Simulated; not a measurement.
# N_i (6-fold void) (−3) in a 96-atom cell of Al3GaN4 (Pm)

How does the lattice of Al3GaN4 (Pm) respond to N_i (6-fold void) at charge −3, and which states lie at the filling edge? The model is a cell of 96 host atoms with 1 N put in.

Method: plane-wave PAW DFT, PBEsol and r2SCAN; relaxation and single points of a defect supercell at fixed charge in a uniform background.

Report form: the programs' logs are mostly left out.

## (1) Set-up

The cell holds 97 atoms: 36 Al, 12 Ga and 49 N. Cell: a = 10.087 Å, b = 9.390 Å, c = 10.836 Å, α = 90.0°, β = 90.0°, γ = 90.0°. It derives from Al3GaN4 (space group Pm). Nearest the centre at fractional (0.409, 0.288, 0.022): N97 at 0.00 Å, Al58 at 1.86 Å, Al67 at 1.86 Å, N24 at 1.86 Å, N15 at 1.86 Å, N54 at 2.03 Å, Al1 at 2.07 Å, Al74 at 2.47 Å. The cell carries charge −3.

Known beforehand: the electronic dielectric constant, (4.99, 4.79, 4.80), and the static one, (9.98, 8.63, 8.67), from a response run on this crystal (DFPT, PBEsol) at that run's own cell.

The cell's shortest repeat is 9.4 Å.

Spin is on, and the cell's moment is fixed at 2 μB.

## (2) Relaxing the atoms, PBEsol

Each atom starts 0.05 Å or so off its site in a random direction. Forces are taken at one point at (¼, ¼, ¼). The cell holds 3 electrons more than the neutral one, with a uniform background that keeps it neutral on the whole. The moment is locked at 2 μB to get this spin state; other moments, where tried, are runs of their own.

qm3_M2.relax/input.yaml reads:

```yaml
crystal:
  lattice:
    - [5.04346018, 0.0, 0.00012639]
    - [0.0, 3.13005226, 0.0]
    - [-0.00322408, 0.0, 5.41800952]
  atoms:
    - { symbol: Al, position: [0.50022857, 0.5, 0.16733093] }
    - { symbol: Al, position: [0.00091951, 0.5, 0.83480524] }
    - { symbol: Al, position: [0.00108727, 0.0, 0.33169215] }
    - { symbol: Ga, position: [0.49941951, 0.0, 0.66620202] }
    - { symbol: "N", position: [0.11117457, 0.0, 0.66632662] }
    - { symbol: "N", position: [0.12245535, 0.5, 0.16715505] }
    - { symbol: "N", position: [0.6251239, 0.5, 0.84019356] }
    - { symbol: "N", position: [0.62319033, 0.0, 0.32629544] }
  supercell: [2, 3, 2]
  defects:
    - { interstitial: { symbol: "N", position: [0.408744, 0.288057, 0.022429] } }
total_charge: -3
basis:
  ecutwfc: 420
  xc_grid: 2
hamiltonian:
  xc: pbesol
kpoints:
  mp_grid: { grid: [1, 1, 1], shift: [0.25, 0.25, 0.25] }
magnetization:
  spin_polarized: true
  initial_magnetization: 2
  spin_locking: { lock_magnetization: hard }
scf:
  occupations: { method: fixed }
  max_iter: 100
output:
  forces: true
  charged_corrections: { epsilon: [4.99, 4.79, 4.8], static_epsilon: [9.98, 8.63, 8.67] }
relax:
  f_tol: 0.02
  max_steps: 80
  random_displacement: { amplitude: 0.05, seed: 6007 }
checkpoint:
  write: "../qm3_M2.relax.run"
  compress: false
  write_wavefunctions: true
  write_every: 100000
```

Started as:

```sh
> dft run input.yaml --threads 4 --pin off --max-ram 14131MiB --backend cpu --events-out ev --progress --plain --runs-dir out
```

Elapsed: 3.1 min, on 4 threads of Intel Xeon Platinum 8488C (Sapphire Rapids), shared host; peak memory 3.9 GiB.

Step by step:

| step | energy less that of the first step (eV) | largest force component (eV/Å) |
| --- | --- | --- |
| 1 | 0.0000 | 4.4664 |
| 2 | -4.6579 | 3.7314 |
| 3 | -7.1341 | 1.1843 |
| 4 | -7.4029 | 0.4679 |
| 5 | -7.4104 | 0.3721 |
| 6 | -7.4460 | 0.1369 |
| 7 | -7.4480 | 0.0506 |
| 8 | -7.4473 | 0.0636 |
| 9 | -7.4488 | 0.0092 |

Relaxation step 8 was tried and not accepted.

The atoms that moved most (Å, from the sites as typed, ahead of the random displacement, the mean shift of all atoms taken out):

| atom | dx | dy | dz | length |
| --- | --- | --- | --- | --- |
| N24 | -0.182 | 0.118 | 0.275 | 0.350 |
| N15 | -0.171 | -0.185 | -0.213 | 0.330 |
| Al1 | 0.199 | 0.178 | -0.094 | 0.283 |
| Al74 | -0.054 | -0.241 | 0.135 | 0.282 |
| N97 | 0.129 | 0.197 | -0.096 | 0.254 |
| Ga20 | -0.090 | 0.032 | 0.180 | 0.204 |
| Ga12 | -0.092 | -0.147 | -0.104 | 0.202 |
| N77 | 0.107 | -0.039 | -0.139 | 0.179 |

The largest force component ends at 0.0092 eV/Å, within the tolerance of 0.02 eV/Å. The energy fell by 7.45 eV, counted from the randomly displaced start.

Neighbours of N97 at the end:

| atom | distance (Å) |
| --- | --- |
| Al67 | 1.816 |
| Al58 | 1.828 |
| Al74 | 1.945 |
| Al1 | 2.032 |
| N54 | 2.253 |
| N24 | 2.320 |
| N15 | 2.330 |
| N31 | 2.395 |

## (3) Levels and charges at this geometry

Defect states can disperse in a cell of this size, so the energy is taken again at a 2×2×2 shifted mesh, on the relaxed structure. This run also reports how far each state near the gap is spread, and the spin density at the nuclei.

The sampling is now a 2×2×2 shifted mesh.

qm3_M2.point/input.yaml reads:

```yaml
crystal:
  checkpoint: "../qm3_M2.relax.run"
  host: checkpoint
total_charge: -3
basis:
  ecutwfc: 420
  xc_grid: 2
hamiltonian:
  xc: pbesol
kpoints:
  mp_grid: { grid: [2, 2, 2], shift: [0.5, 0.5, 0.5] }
magnetization:
  spin_polarized: true
  initial_magnetization: 2
  spin_locking: { lock_magnetization: hard }
scf:
  occupations: { method: fermi_dirac, width: 0.01 }
  max_iter: 100
output:
  forces: true
  eigenvalues: true
  charged_corrections:
    epsilon: [4.99, 4.79, 4.8]
    static_epsilon: [9.98, 8.63, 8.67]
    defect_position: [0.408744, 0.288057, 0.022429]
  eigenstates: { localisation: true }
  populations: true
  efg: {}
checkpoint:
  read: "../qm3_M2.relax.run"
  write: "../qm3_M2.point.run"
  compress: false
  write_wavefunctions: false
  write_every: 100000
```

Wall time 2.4 min (4 threads); peak memory 6.9 GiB; 8.9 min of CPU time.

Under PBEsol at a 2×2×2 shifted mesh the largest force component on this structure is 0.03 eV/Å.

States next to the filling edge at the first k-point, on the run's own zero (eigenstates.tsv). The participation number counts the atoms that a state is spread over, of 97; bands count from 0.

| spin | band | energy (eV) | occupation | participation | largest share on | share |
| --- | --- | --- | --- | --- | --- | --- |
| down | 249 | 7.504 | 1.00 | 40.4 | N15 | 0.07 |
| down | 250 | 7.554 | 1.00 | 23.8 | N24 | 0.16 |
| down | 251 | 7.712 | 1.00 | 37.2 | N15 | 0.08 |
| down | 252 | 7.761 | 1.00 | 22.3 | N15 | 0.15 |
| down | 253 | 9.089 | 1.00 | 5.9 | N97 | 0.37 |
| down | 254 | 9.281 | 1.00 | 5.1 | N97 | 0.39 |
| down | 255 | 10.388 | 0.00 | 4.0 | N97 | 0.46 |
| down | 256 | 12.006 | 0.00 | 83.7 | N87 | 0.02 |
| down | 257 | 12.443 | 0.00 | 81.9 | Al34 | 0.02 |
| down | 258 | 12.727 | 0.00 | 81.6 | Ga12 | 0.03 |
| down | 259 | 12.871 | 0.00 | 90.5 | Ga12 | 0.02 |
| up | 251 | 7.683 | 1.00 | 38.4 | N15 | 0.08 |
| up | 252 | 7.736 | 1.00 | 21.4 | N15 | 0.15 |
| up | 253 | 8.889 | 1.00 | 6.2 | N97 | 0.35 |
| up | 254 | 9.072 | 1.00 | 5.5 | N97 | 0.38 |
| up | 255 | 9.369 | 1.00 | 4.1 | N97 | 0.43 |
| up | 256 | 11.950 | 1.00 | 83.4 | N87 | 0.02 |
| up | 257 | 12.386 | 0.00 | 81.2 | Al34 | 0.03 |
| up | 258 | 12.674 | 0.00 | 80.8 | Ga12 | 0.03 |
| up | 259 | 12.825 | 0.00 | 90.1 | Ga12 | 0.02 |
| up | 260 | 12.883 | 0.00 | 79.1 | Al50 | 0.02 |
| up | 261 | 12.945 | 0.00 | 79.6 | Ga92 | 0.03 |

Under PBEsol at the first k-point of a 2×2×2 shifted mesh, the highest filled state is spin up, spread over 83 of 97 atoms, and the lowest empty one, 1.56 eV below it, is spin down, spread over 4 of 97 atoms.

Löwdin populations of the atoms near the centre, and their excess over far atoms of the same element, which can also hold differences between inequivalent host sites (the log counts sites from 0):

| atom | distance from the centre (Å) | electrons | excess |
| --- | --- | --- | --- |
| N97 | 0.26 | 5.876 | -0.082 |
| Al1 | 1.79 | 1.962 | 0.024 |
| Al58 | 1.82 | 1.949 | 0.010 |
| Al67 | 1.83 | 1.957 | 0.018 |
| N15 | 2.19 | 5.850 | -0.108 |
| N54 | 2.20 | 5.925 | -0.032 |
| Al74 | 2.20 | 1.944 | 0.005 |
| N24 | 2.20 | 5.921 | -0.037 |

The largest moments in the atoms' spheres: N97 0.42, N54 0.17, N31 0.07, N56 0.02, N24 0.02, N15 0.02 μB.

Contact couplings A = (2/3) μ0 ge μB gN μN ρs / (2S h), for each element's most abundant magnetic isotope:

| atom | isotope | distance from the centre (Å) | contact spin density (e/Å³) | A (MHz) |
| --- | --- | --- | --- | --- |
| Ga68 | 69Ga | 4.81 | 1.48 | 118.3 |
| Ga44 | 69Ga | 4.41 | 1.46 | 116.3 |
| Ga52 | 69Ga | 5.51 | 1.36 | 108.3 |
| Ga4 | 69Ga | 4.54 | 1.30 | 103.5 |
| Ga60 | 69Ga | 4.82 | 1.24 | 98.9 |
| Ga84 | 69Ga | 5.98 | 1.24 | 98.8 |
| Ga92 | 69Ga | 5.29 | 1.19 | 94.8 |
| Ga36 | 69Ga | 5.13 | 1.07 | 85.2 |
| Ga28 | 69Ga | 2.64 | 0.851 | 67.8 |
| Ga76 | 69Ga | 4.08 | 0.761 | 60.6 |

## (4) Single point, r2SCAN

r2SCAN on the same structure is run to see how far the result rests on the functional, though not on the errors that semilocal functionals share; the sampling changes too, to one point at (¼, ¼, ¼), so differences hold both changes. This run also reports how far each state near the gap is spread, and the spin density at the nuclei.

The sampling is now one point at (¼, ¼, ¼).

qm3_M2.r2scan/input.yaml reads:

```yaml
crystal:
  checkpoint: "../qm3_M2.relax.run"
  host: checkpoint
total_charge: -3
basis:
  ecutwfc: 500
  xc_grid: 2
hamiltonian:
  xc: r2scan
kpoints:
  mp_grid: { grid: [1, 1, 1], shift: [0.25, 0.25, 0.25] }
magnetization:
  spin_polarized: true
  initial_magnetization: 2
  spin_locking: { lock_magnetization: hard }
scf:
  occupations: { method: fermi_dirac, width: 0.01 }
  max_iter: 100
output:
  forces: true
  eigenvalues: true
  charged_corrections:
    epsilon: [4.99, 4.79, 4.8]
    static_epsilon: [9.98, 8.63, 8.67]
    defect_position: [0.408744, 0.288057, 0.022429]
  eigenstates: { localisation: true }
  populations: true
  efg: {}
  band_densities: [{ bands: [v1, v1] }, { bands: [c1, c1] }]
  write_density: true
  write_potential: true
  volumetric_format: npy
  elf: true
checkpoint:
  write: "../qm3_M2.r2scan.run"
  compress: false
  write_wavefunctions: false
  write_every: 100000
```

Run time: 83 s. Hardware: 4 threads; peak memory 4.8 GiB.

Under r2SCAN at one point at (¼, ¼, ¼) the largest force component on this structure is 0.19 eV/Å, so it isn't at rest in these settings.

Under r2SCAN at one point at (¼, ¼, ¼), the highest filled state is spin up, spread over 83 of 97 atoms, and the lowest empty one, 1.40 eV below it, is spin down, spread over 4 of 97 atoms.

The largest moments in the atoms' spheres: N97 0.47, N54 0.17, N31 0.08, N56 0.02, N24 0.02, N87 0.02 μB.

Isotropic hyperfine couplings from the contact spin densities (Fermi contact term with core polarisation, no dipolar part), the largest:

| atom | isotope | distance from the centre (Å) | contact spin density (e/Å³) | A (MHz) |
| --- | --- | --- | --- | --- |
| Ga68 | 69Ga | 4.81 | 1.74 | 138.6 |
| Ga52 | 69Ga | 5.51 | 1.67 | 132.9 |
| Ga4 | 69Ga | 4.54 | 1.57 | 125.3 |
| Ga44 | 69Ga | 4.41 | 1.54 | 122.4 |
| Ga60 | 69Ga | 4.82 | 1.46 | 116.3 |

Spin density in the ac plane at fractional y = 0.288, through the centre, with atoms of Al and N and Ga within 0.45 Å of it.

Ten even steps from '0' (-0.08 × 1e-1 e/Å³) to '9' (6.67 × 1e-1 e/Å³), each cell a mean:
```
0000000000210100000000000000
0000000000000000000000000000
0000000000000000000000000000
0000000000000000000000000000
0000000000000000000000000000
0000000000000000000000000000
0000000000000000000000000000
0000000000000000000000000000
0000000000000000000000000000
0000000000000000000000000000
0000000000000000000000000000
0000000000000000000000000000
0000000000000000000000000000
0000000000000000000000000000
0000000000000000000000000000
0000000000000000000000000000
0000000000000000000000000000
0000000000000000000000000000
0000000000000000000000000000
0000000000000000000000000000
0000000000000000000000000000
0000000000000000000000000000
0000000000005410000000000000
0000000001339710000000000000
```
Columns run along a (10.1 Å), rows up along c (10.8 Å). Atoms in or near the plane, at fractional coordinates: Al at (0.01, 0.17), N at (0.05, 0.34), Al at (0.00, 0.66), Ga at (0.25, 0.83), N at (0.05, 0.83), N at (0.31, 0.66), Ga at (0.75, 0.33), N at (0.55, 0.33), N at (0.82, 0.16), Al at (0.50, 0.66), Ga at (0.75, 0.83), N at (0.57, 0.82), N at (0.81, 0.66), N at (0.42, 0.01).

From the caveats of place-levels on the PBEsol run of this state at a 2×2×2 shifted mesh, each cut to its opening words:

- charge −3 (2 μB): it parts from the run at its places by a charge that spreads by about 2.2 Å along one vector (1.6 Å or more is wide), by its potential at epsilon [4.99, 4.79, [...]
- charge −3 (2 μB): its displacements don't fall off away from the defect: farther atoms stand 0.036 Å off the host's places
- charge −3 (2 μB): its moments are held at its close (magnetization.spin_locking), by a field of 0.795 eV a Bohr magneton, and its energy and levels are of the state that this [...]

## (5) Results

| Property | Result |
| --- | --- |
| charge | −3 |
| total moment | 2.00 μB, locked in the input |
| energy over the lowest state of this charge, uncorrected | 2.33 eV |
| energy gained in the first finished relaxation of this state as set up | 7.45 eV, from the start as set up |
| largest displacement from the places given at the start (PBEsol) | 0.35 Å |
| neighbours of N97 (PBEsol) | Al 1.82, Al 1.83, Al 1.94, Al 2.03, N 2.25, N 2.32, N 2.33 Å |
| highest filled state at the first k-point (PBEsol, 2×2×2 shifted mesh) | spin up, spread over 83 of 97 atoms |
| lowest empty state at the first k-point (PBEsol, 2×2×2 shifted mesh) | 1.56 eV below it, spin down, spread over 4 of 97 atoms |
| largest moment in an atom's sphere (PBEsol, 2×2×2 shifted mesh) | 0.42 μB on N97 |
| largest contact hyperfine coupling (PBEsol, 2×2×2 shifted mesh) | 118 MHz (69Ga, Ga68) |
| highest filled state at the first k-point (r2SCAN, one point at (¼, ¼, ¼)) | spin up, spread over 83 of 97 atoms |
| lowest empty state at the first k-point (r2SCAN, one point at (¼, ¼, ¼)) | 1.40 eV below it, spin down, spread over 4 of 97 atoms |
| largest moment in an atom's sphere (r2SCAN, one point at (¼, ¼, ¼)) | 0.47 μB on N97 |

**Reading.** At charge −3 the cell relaxes by 7.45 eV from its start (a figure that depends in part on that start) in its first finished relaxation; after the last one (PBEsol) atoms stand up to 0.35 Å from the places given at the start; at the first k-point (PBEsol, 2×2×2 shifted mesh) the highest filled state is spread over 83 of 97 atoms and the lowest empty one lies 1.56 eV below it. place-levels (PBEsol) holds charge −3 at 0 μB (lowest) and 2 μB (2.11 eV over the lowest), and puts (−2/−3) at 2.91 eV (no change of the lowest state) above the valence top, with a gap of 3.48 eV. Another run of this charge, with another spin or start, lies 2.33 eV lower under PBEsol at a 2×2×2 shifted mesh, so this is not the ground state. The energy fell by 7.449 eV from the randomly displaced start; against the sites as typed, N24 ends farthest off, by 0.35 Å, once the mean shift is taken out. What this leaves open (PBEsol results): PBEsol makes the gap too small and tends to spread out bound carriers.

[Logs are printed without paths, hosts, clocks, repeated set-up lines and the standing remarks that a program may print on its own settings, such as how far it seeks lower states.]

[Hosts, paths, dates, database ids (printed as entryN), source tags and the programs' standing remarks are cut or masked in the printed files.]

[A defect's name tells the site on which it was built; relaxed atoms can leave that site.]

[For some hosts the program warned that the k-mesh of the response run may be too coarse for force constants and the static dielectric constant; such warnings are not shown here.]
